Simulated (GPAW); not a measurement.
**Optical spectrum of RbCl, level by level**

Aim: to see which settings the spectrum of RbCl depends on, and what each costs. The cell comes from an older database entry, whose edges can differ from later determinations, mostly by under a per cent.

Calculated with GPAW 26.7.0; DFT, LDA, plane-wave PAW (GPAW data sets), scalar-relativistic, RPA, optical limit.

This is a report of a sequence of runs, with most program output left out.

The database entry behind the starting cell differs from later determinations by our own check (about 0.5 % short), so it need not match the best structure at ambient conditions.

## 1. Starting point

Symmetry: Fm-3m, No. 225, cubic system. Conventional cell: a = 6.548 Å, b = 6.548 Å, c = 6.548 Å, α = 90.00°, β = 90.00°, γ = 90.00°. Nearest to Rb lie 6 Cl at 3.27 Å. Cl has 6 Rb at 3.27 Å nearest. Farther neighbours and most contacts between anions are not listed.

## 2. Ground state

The self-consistent density comes first; it also tells whether there is a gap, which decides the occupations and the need for a Drude term.

This step: DFT, LDA, plane-wave PAW (GPAW data sets), scalar-relativistic, ground state (GPAW 26.7.0).

gs.py

```python
from ase import Atoms
from ase.dft.bandgap import bandgap
from gpaw import GPAW, PW, FermiDirac

atoms = Atoms(['Rb', 'Cl'],
              cell=[[0.000000000000, 3.274000000000, 3.274000000000],
                    [3.274000000000, 0.000000000000, 3.274000000000],
                    [3.274000000000, 3.274000000000, 0.000000000000]],
              scaled_positions=[[0.000000000000, 0.000000000000, 0.000000000000],
                                [0.500000000000, 0.500000000000, 0.500000000000]],
              pbc=[True, True, True])
atoms.calc = GPAW(mode=PW(450), xc='LDA', kpts={'size': (6, 6, 6), 'gamma': True},
                  occupations=FermiDirac(0.05), maxiter=150, txt='gs.txt')
print('energy (eV)', atoms.get_potential_energy())
print('Fermi level (eV)', atoms.calc.get_fermi_level())
print('valence electrons', atoms.calc.get_number_of_electrons())
print('gap (eV)', bandgap(atoms.calc, output=None)[0])
print('direct gap (eV)', bandgap(atoms.calc, direct=True, output=None)[0])
atoms.calc.write('gs.gpw')
```

Launch:

```sh
$ OMP_NUM_THREADS=1 python gs.py
```

The job ended after 5 s (1 thread of Arm Neoverse V1, shared host; peak memory 0.15 GiB).

This step gave:

```
energy                 : -7.204 eV
Fermi energy           : 1.412 eV
gap on the k-mesh      : 4.597 eV
direct gap on the mesh : 4.597 eV
electrons              : 16
```

There is a gap, 4.60 eV on this mesh (points off the mesh can give less), so no carriers' term is needed.

## 3. Bands for the response

At the fixed density, many empty bands are solved on the mesh of the response, since the spectrum sums over them.

This step: DFT, LDA, plane-wave PAW (GPAW data sets), scalar-relativistic, bands at fixed density (GPAW 26.7.0).

nscf.py

```python
from ase.dft.bandgap import bandgap
from gpaw import GPAW, FermiDirac

calc = GPAW('gs.gpw').fixed_density(kpts={'size': (10, 10, 10), 'gamma': True}, nbands=49, convergence={'bands': 43},
                                    occupations=FermiDirac(0.001), txt='nscf.txt')
print('gap (eV)', bandgap(calc, output=None)[0])
print('direct gap (eV)', bandgap(calc, direct=True, output=None)[0])
print('top band over the Fermi level (eV)', min(calc.get_eigenvalues(kpt=k)[42] for k in range(len(calc.get_ibz_k_points()))) - calc.get_fermi_level())
calc.write('full.gpw', mode='all')
```

Launch:

```sh
$ OMP_NUM_THREADS=1 python nscf.py
```

The job ended after 86 s (1 thread; peak memory 0.23 GiB).

## 4. Dielectric function, RPA

Transitions between filled and empty bands, summed over the zone, give the optical response, so mesh, band count and broadening shape it.

The induced potential is part of this response.

This step: DFT, LDA, plane-wave PAW (GPAW data sets), scalar-relativistic, RPA, optical limit (GPAW 26.7.0).

df.py

```python
from gpaw.response.df import DielectricFunction

df = DielectricFunction('full.gpw', frequencies={'type': 'nonlinear', 'domega0': 0.03, 'omega2': 8},
                        ecut=50,
                        eta=0.2,
                        nbands=43,
                        txt='df.txt')
for direction in ['x']:
    df.get_dielectric_function(xc='RPA', direction=direction, filename=f'df_{direction}.csv')
```

Launch:

```sh
$ OMP_NUM_THREADS=1 python df.py
```

Run time: 12 s. Hardware: 1 thread; peak memory 0.3 GiB.

Read-outs, printed or worked out from the files:

| Item | Value |
| --- | --- |
| electronic dielectric constant ε∞, mean over x, y and z (by symmetry where fewer were run) | 2.298 |
| main peak of Im epsilon, first axis | 10.23 eV |
| centre of weight of the strongest loss peak in the window | 11.97 eV |

Values under the direct gap are tails of Lorentzian lines. Im ε, E ∥ x against photon energy; read off at these points:

| photon energy (eV) | Im ε, E ∥ x |
| --- | --- |
| 0.00 | 0 |
| 0.50 | 0.00303 |
| 1.00 | 0.00625 |
| 1.50 | 0.00986 |
| 2.00 | 0.0142 |
| 2.50 | 0.0197 |
| 3.00 | 0.0274 |
| 3.50 | 0.0395 |
| 4.00 | 0.0634 |
| 4.50 | 0.150 |
| 5.00 | 0.426 |
| 5.50 | 0.682 |
| 6.00 | 0.912 |
| 6.50 | 1.15 |
| 7.00 | 1.54 |
| 7.50 | 2.08 |
| 7.67 | 2.22 |
| 8.00 | 1.82 |
| 8.50 | 1.06 |
| 9.00 | 1.02 |
| 9.50 | 1.80 |
| 10.00 | 2.15 |
| 10.24 | 2.32 |
| 10.50 | 2.24 |
| 11.00 | 1.87 |
| 11.50 | 1.21 |
| 12.00 | 0.841 |
| 12.50 | 0.780 |
| 13.00 | 0.773 |
| 13.50 | 0.669 |
| 14.00 | 0.647 |
| 14.50 | 0.594 |

## 5. Fewer bands

The geometry of step 4 again, with the band count changed.

How many empty bands does the window need?

Changes to df.py since step 4:

```diff
@@ -5,3 +5,3 @@
                         eta=0.2,
-                        nbands=43,
+                        nbands=19,
                         txt='df.txt')
```

Launch:

```sh
$ OMP_NUM_THREADS=1 python df.py
```

The job ended after 6.3 s (1 thread; peak memory 0.28 GiB).

Read-outs, printed or worked out from the files:

```
electronic dielectric constant ε∞, mean over x, y and z (by symmetry where fewer were run) : 2.277
```

The runs together. The Im ε by photon energy; read off at these points:

| photon energy (eV) | base run | fewer bands |
| --- | --- | --- |
| 0.00 | 0 | 0 |
| 0.50 | 0.00303 | 0.00303 |
| 1.00 | 0.00625 | 0.00624 |
| 1.50 | 0.00986 | 0.00985 |
| 2.00 | 0.0142 | 0.0142 |
| 2.50 | 0.0197 | 0.0197 |
| 3.00 | 0.0274 | 0.0273 |
| 3.50 | 0.0395 | 0.0394 |
| 4.00 | 0.0634 | 0.0634 |
| 4.50 | 0.150 | 0.150 |
| 5.00 | 0.426 | 0.428 |
| 5.50 | 0.682 | 0.686 |
| 6.00 | 0.912 | 0.911 |
| 6.50 | 1.15 | 1.14 |
| 7.00 | 1.54 | 1.52 |
| 7.50 | 2.08 | 2.05 |
| 7.67 | 2.22 | 2.19 |
| 8.00 | 1.82 | 1.81 |
| 8.50 | 1.06 | 1.05 |
| 9.00 | 1.02 | 0.967 |
| 9.50 | 1.80 | 1.69 |
| 10.00 | 2.15 | 2.02 |
| 10.24 | 2.32 | 2.18 |
| 10.50 | 2.24 | 2.15 |
| 10.81 | 2.16 | 2.19 |
| 11.00 | 1.87 | - |
| 11.50 | 1.21 | - |
| 12.00 | 0.841 | - |
| 12.50 | 0.780 | - |
| 13.00 | 0.773 | - |
| 13.50 | 0.669 | - |
| 14.00 | 0.647 | - |
| 14.50 | 0.594 | - |

ε∞ goes from 2.30 to 2.28, at about the same cost with the bands' step included (this step alone took 6.3 s, against 12 s).

The most distinct maxima of the Im ε (base run) lie at 7.67 and 10.24 eV, the highest at 10.2 eV. 

## 6. ALDA kernel

ALDA on top of RPA lets exchange and correlation respond too.

This step: DFT, LDA, plane-wave PAW (GPAW data sets), scalar-relativistic, linear-response TDDFT with the ALDA kernel, optical limit (GPAW 26.7.0).

df.py

```python
from gpaw.response.df import DielectricFunction

df = DielectricFunction('full.gpw', frequencies={'type': 'nonlinear', 'domega0': 0.03, 'omega2': 8},
                        ecut=50,
                        eta=0.2,
                        nbands=43,
                        txt='df.txt')
for direction in ['x']:
    df.get_dielectric_function(xc='ALDA', direction=direction, filename=f'df_{direction}.csv')
```

Launch:

```sh
$ OMP_NUM_THREADS=1 python df.py
```

It took 14 s on 1 thread; peak memory 0.7 GiB.

Read-outs, printed or worked out from the files:

| Quantity | Value |
| --- | --- |
| electronic dielectric constant ε∞, mean over x, y and z (by symmetry where fewer were run) | 2.428 |
| main peak of Im epsilon, first axis | 10.18 eV |
| centre of weight of the strongest loss peak in the window | 11.59 eV |

The runs together. Table of Im ε by photon energy; read off at these points:

| photon energy (eV) | base run | ALDA kernel |
| --- | --- | --- |
| 0.00 | 0 | 0 |
| 0.50 | 0.00303 | 0.00356 |
| 1.00 | 0.00625 | 0.00734 |
| 1.50 | 0.00986 | 0.0116 |
| 2.00 | 0.0142 | 0.0167 |
| 2.50 | 0.0197 | 0.0234 |
| 3.00 | 0.0274 | 0.0328 |
| 3.50 | 0.0395 | 0.0478 |
| 4.00 | 0.0634 | 0.0779 |
| 4.50 | 0.150 | 0.188 |
| 5.00 | 0.426 | 0.540 |
| 5.50 | 0.682 | 0.885 |
| 6.00 | 0.912 | 1.23 |
| 6.50 | 1.15 | 1.53 |
| 7.00 | 1.54 | 1.96 |
| 7.44 | 2.02 | 2.35 |
| 7.50 | 2.08 | 2.34 |
| 7.67 | 2.22 | 2.22 |
| 8.00 | 1.82 | 1.59 |
| 8.50 | 1.06 | 0.993 |
| 9.00 | 1.02 | 1.15 |
| 9.50 | 1.80 | 2.18 |
| 10.00 | 2.15 | 2.38 |
| 10.17 | 2.30 | 2.49 |
| 10.24 | 2.32 | 2.47 |
| 10.50 | 2.24 | 2.31 |
| 11.00 | 1.87 | 1.72 |
| 11.50 | 1.21 | 1.08 |
| 12.00 | 0.841 | 0.754 |
| 12.50 | 0.780 | 0.736 |
| 13.00 | 0.773 | 0.770 |
| 13.50 | 0.669 | 0.714 |
| 14.00 | 0.647 | 0.760 |
| 14.50 | 0.594 | 0.770 |

ε∞ goes from 2.30 to 2.43, the main peak stays at 10.2 eV and the centre of weight of the strongest loss peak goes from 12.0 to 11.6 eV, at about the same cost with the bands' step included (this step alone took 14 s, against 12 s).

The most distinct maxima of the Im ε (base run) lie at 7.67 and 10.24 eV, the highest at 10.2 eV. 

## 7. One more variant

In this try the input is made faulty on purpose, to show what that does.

This step: DFT, LDA, plane-wave PAW (GPAW data sets), scalar-relativistic, RPA, optical limit (GPAW 26.7.0).

df.py

```python
from gpaw.response.df import DielectricFunction

df = DielectricFunction('full.gpw', frequencies={'type': 'nonlinear', 'domega0': 0.03, 'omega2': 8},
                        ecut=50,
                        eta=0.2,
                        nbands=9,
                        txt='df.txt')
for direction in ['x']:
    df.get_dielectric_function(xc='RPA', direction=direction, filename=f'df_{direction}.csv')
```

Launch:

```sh
$ OMP_NUM_THREADS=1 python df.py
```

It took 4 s on 1 thread; peak memory 0.28 GiB.

The run finished. A setting was moved off its sound value on purpose, so it serves as a test and not as the result.

The fault put into the input: too few bands in the response.

The cure is to go back to the base run's input.

ε∞ goes from 2.30 to 1.42, the main peak, at 10.2 eV before, now lies at 7.58 eV and the centre of weight of the strongest loss peak goes from 12.0 to 8.34 eV, at about the same cost with the bands' step included (this step alone took 4 s, against 12 s).

The runs together. The Im ε by photon energy; read off at these points:

| photon energy (eV) | sound run | this run |
| --- | --- | --- |
| 0.00 | 0 | 0 |
| 0.50 | 0.00303 | 0.00185 |
| 1.00 | 0.00625 | 0.00385 |
| 1.50 | 0.00986 | 0.00617 |
| 2.00 | 0.0142 | 0.00908 |
| 2.50 | 0.0197 | 0.0130 |
| 3.00 | 0.0274 | 0.0189 |
| 3.50 | 0.0395 | 0.0289 |
| 4.00 | 0.0634 | 0.0502 |
| 4.50 | 0.150 | 0.133 |
| 5.00 | 0.426 | 0.404 |
| 5.50 | 0.682 | 0.667 |
| 6.00 | 0.912 | 0.928 |
| 6.50 | 1.15 | 1.14 |
| 7.00 | 1.54 | 1.35 |
| 7.50 | 2.08 | 1.73 |
| 7.61 | 2.18 | 1.74 |
| 7.67 | 2.22 | 1.70 |
| 8.00 | 1.82 | 0.755 |
| 8.50 | 1.06 | 0.194 |
| 9.00 | 1.02 | 0.0801 |
| 9.50 | 1.80 | 0.0468 |
| 10.00 | 2.15 | 0.0320 |
| 10.24 | 2.32 | 0.0278 |
| 10.50 | 2.24 | 0.0245 |
| 11.00 | 1.87 | 0.0208 |
| 11.50 | 1.21 | 0.0198 |
| 12.00 | 0.841 | 0.0225 |
| 12.50 | 0.780 | 0.0401 |
| 13.00 | 0.773 | 0.0772 |
| 13.50 | 0.669 | 0.120 |
| 14.00 | 0.647 | 0.284 |
| 14.50 | 0.594 | 0.486 |

## 8. Bootstrap kernel with scissors of 2 eV

The bootstrap kernel takes its long-range strength from the dielectric function itself, with no typed parameter.

This step: DFT, LDA, plane-wave PAW (GPAW data sets), scalar-relativistic, linear-response TDDFT with the bootstrap kernel, optical limit (GPAW 26.7.0).

df.py

```python
from gpaw.response.df import DielectricFunction

df = DielectricFunction('full.gpw', frequencies={'type': 'nonlinear', 'domega0': 0.03, 'omega2': 8},
                        ecut=50,
                        eta=0.2,
                        nbands=43,
                        eshift=2,
                        txt='df.txt')
for direction in ['x']:
    df.get_dielectric_function(xc='Bootstrap', direction=direction, filename=f'df_{direction}.csv')
```

Launch:

```sh
$ OMP_NUM_THREADS=1 python df.py
```

The job ended after 12 s (1 thread; peak memory 0.3 GiB).

This step gave:

| Quantity | Value |
| --- | --- |
| electronic dielectric constant ε∞, mean over x, y and z (by symmetry where fewer were run) | 2.665 |
| main peak of Im epsilon, first axis | 8.670 eV |

The runs together. Table of Im ε by photon energy; read off at these points:

| photon energy (eV) | base run | bootstrap kernel with scissors of 2 eV |
| --- | --- | --- |
| 0.00 | 0 | 0 |
| 0.50 | 0.00303 | 0.00337 |
| 1.00 | 0.00625 | 0.00687 |
| 1.50 | 0.00986 | 0.0107 |
| 2.00 | 0.0142 | 0.0149 |
| 2.50 | 0.0197 | 0.0200 |
| 3.00 | 0.0274 | 0.0261 |
| 3.50 | 0.0395 | 0.0339 |
| 4.00 | 0.0634 | 0.0444 |
| 4.50 | 0.150 | 0.0595 |
| 5.00 | 0.426 | 0.0829 |
| 5.50 | 0.682 | 0.124 |
| 6.00 | 0.912 | 0.219 |
| 6.50 | 1.15 | 0.617 |
| 7.00 | 1.54 | 1.81 |
| 7.50 | 2.08 | 2.83 |
| 7.67 | 2.22 | 2.77 |
| 8.00 | 1.82 | 4.02 |
| 8.50 | 1.06 | 3.91 |
| 8.64 | 0.908 | 4.25 |
| 9.00 | 1.02 | 3.67 |
| 9.50 | 1.80 | 3.13 |
| 10.00 | 2.15 | 1.84 |
| 10.24 | 2.32 | 1.59 |
| 10.50 | 2.24 | 1.38 |
| 11.00 | 1.87 | 2.20 |
| 11.40 | 1.29 | 3.23 |
| 11.50 | 1.21 | 3.18 |
| 12.00 | 0.841 | 2.42 |
| 12.50 | 0.780 | 1.80 |
| 13.00 | 0.773 | 1.18 |
| 13.50 | 0.669 | 0.871 |
| 14.00 | 0.647 | 0.724 |
| 14.50 | 0.594 | 0.766 |

ε∞ goes from 2.30 to 2.67 and the main peak, at 10.2 eV before, now lies at 8.67 eV, at about the same cost with the bands' step included (this step alone took 12 s, against 12 s). Kernel and scissors change together here, so their effects are mixed.

## 9. Coarser mesh, 6×6×6

The spectrum is a sum over the zone, so the mesh is the first thing to converge.

This step: DFT, LDA, plane-wave PAW (GPAW data sets), scalar-relativistic, bands at fixed density (GPAW 26.7.0).

Changes to nscf.py since step 3:

```diff
@@ -3,3 +3,3 @@
 
-calc = GPAW('gs.gpw').fixed_density(kpts={'size': (10, 10, 10), 'gamma': True}, nbands=49, convergence={'bands': 43},
+calc = GPAW('gs.gpw').fixed_density(kpts={'size': (6, 6, 6), 'gamma': True}, nbands=49, convergence={'bands': 43},
                                     occupations=FermiDirac(0.001), txt='nscf.txt')
```

Launch:

```sh
$ OMP_NUM_THREADS=1 python nscf.py
```

Wall time 32 s (1 thread); peak memory 0.18 GiB.

Against step 3 (now k-mesh 6×6×6), the gap on the k-mesh stays at 4.60 eV.

## 10. Dielectric function on the coarser mesh, 6×6×6

A change of the response mesh tests the sum over the zone.

This step: DFT, LDA, plane-wave PAW (GPAW data sets), scalar-relativistic, RPA, optical limit (GPAW 26.7.0).

df.py

```python
from gpaw.response.df import DielectricFunction

df = DielectricFunction('full.gpw', frequencies={'type': 'nonlinear', 'domega0': 0.03, 'omega2': 8},
                        ecut=50,
                        eta=0.2,
                        nbands=43,
                        txt='df.txt')
for direction in ['x']:
    df.get_dielectric_function(xc='RPA', direction=direction, filename=f'df_{direction}.csv')
```

Launch:

```sh
$ OMP_NUM_THREADS=1 python df.py
```

Run time: 5.8 s. Hardware: 1 thread; peak memory 0.29 GiB.

Read-outs, printed or worked out from the files:

| Property | Result |
| --- | --- |
| electronic dielectric constant ε∞, mean over x, y and z (by symmetry where fewer were run) | 2.298 |
| centre of weight of the strongest loss peak in the window | 11.84 eV |

The sum runs over mesh points 0.28 Å⁻¹ apart with no interpolation, so peaks are partly noise of the mesh and static values carry its error.

The Im ε has structure finer than the step of the table below, so its rows give means over 0.5 eV, whole bins alone (the curve runs from 0 to 15.0 eV). Peaks (eV: height): base run 7.67: 2.22, 10.24: 2.32; dielectric function on the coarser mesh, 6×6×6 5.42: 0.936, 7.50: 2.20, 9.82: 2.63, 10.66: 2.70.

The runs together. The Im ε by photon energy; means over each step:

| photon energy (eV) | base run | dielectric function on the coarser mesh, 6×6×6 |
| --- | --- | --- |
| 0.5 | 0.00304 | 0.00304 |
| 1.0 | 0.00627 | 0.00627 |
| 1.5 | 0.00989 | 0.00990 |
| 2.0 | 0.0142 | 0.0142 |
| 2.5 | 0.0198 | 0.0198 |
| 3.0 | 0.0275 | 0.0277 |
| 3.5 | 0.0399 | 0.0404 |
| 4.0 | 0.0653 | 0.0686 |
| 4.5 | 0.162 | 0.178 |
| 5.0 | 0.412 | 0.343 |
| 5.5 | 0.638 | 0.755 |
| 6.0 | 0.896 | 0.725 |
| 6.5 | 1.22 | 1.42 |
| 7.0 | 1.58 | 1.45 |
| 7.5 | 2.06 | 2.05 |
| 8.0 | 1.81 | 1.90 |
| 8.5 | 1.09 | 1.09 |
| 9.0 | 1.03 | 0.929 |
| 9.5 | 1.74 | 1.77 |
| 10.0 | 2.17 | 2.24 |
| 10.5 | 2.25 | 2.21 |
| 11.0 | 1.86 | 1.85 |
| 11.5 | 1.21 | 1.19 |
| 12.0 | 0.862 | 0.908 |
| 12.5 | 0.791 | 0.805 |
| 13.0 | 0.768 | 0.641 |
| 13.5 | 0.684 | 0.792 |
| 14.0 | 0.644 | 0.656 |
| 14.5 | 0.600 | 0.574 |

ε∞ stays at 2.30 and the centre of weight of the strongest loss peak goes from 12.0 to 11.8 eV, in 39 % of the base run's time with the bands' step included (this step alone took 5.8 s, against 12 s).

## 11. Runs side by side

Missteps, static runs and runs along another axis are left out of this table.

Times include the step that made the bands; memory is that of the last step alone.

Times are for 1 thread of Arm Neoverse V1, shared host. The runs compared:

| no. | run | electronic dielectric constant ε∞, mean over x, y and z (by symmetry where fewer were run) | time | memory (GiB) |
| --- | --- | --- | --- | --- |
| 1 | dielectric function, RPA | 2.298 | 98 s | 0.3 |
| 2 | fewer bands | 2.277 | 93 s | 0.28 |
| 3 | ALDA kernel | 2.428 | 1.7 min | 0.7 |
| 4 | bootstrap kernel with scissors of 2 eV | 2.665 | 99 s | 0.3 |
| 5 | dielectric function on the coarser mesh, 6×6×6 (k not converged) | 2.298 | 38 s | 0.29 |

## 12. Summary of results

| Quantity | Value |
| --- | --- |
| electronic dielectric constant ε∞, mean over x, y and z (by symmetry where fewer were run) (RPA) | 2.30 |
| main peak of Im epsilon, first axis | 10.2 eV |
| centre of weight of the strongest loss peak in the window, first axis | 12.0 eV |

What this shows: ε∞, missteps apart, moves most in “bootstrap kernel with scissors of 2 eV” (+16 %) and “ALDA kernel” (+6 %). It changes by under 1 % in “fewer bands” and “dielectric function on the coarser mesh, 6×6×6”. On the mesh the gap is 4.60 eV and the least direct gap 4.60 eV. Across the runs of step 11 the electronic dielectric constant ε∞, mean over x, y and z (by symmetry where fewer were run) runs from 2.28 (fewer bands) to 2.67 (bootstrap kernel with scissors of 2 eV), while the wall time spans a factor of 2.6. In the base spectrum excitons and phonon-assisted transitions are missing; LDA gaps are as a rule too small, which pulls the onset down and ε∞ up. Long-range and bootstrap kernels model the attraction of electron and hole only roughly. The sum runs over mesh points, so small or evenly spaced maxima can still be ripples of the mesh.

[Machine, clock and banner lines and Python warnings are left out of the logs.]

[Logs are printed without paths, hosts, clocks, repeated set-up lines and the standing remarks that a program may print on its own settings, such as how far it seeks lower states.]

[Hosts, paths, dates, database ids (printed as entryN), source tags and the programs' standing remarks are cut or masked in the printed files.]
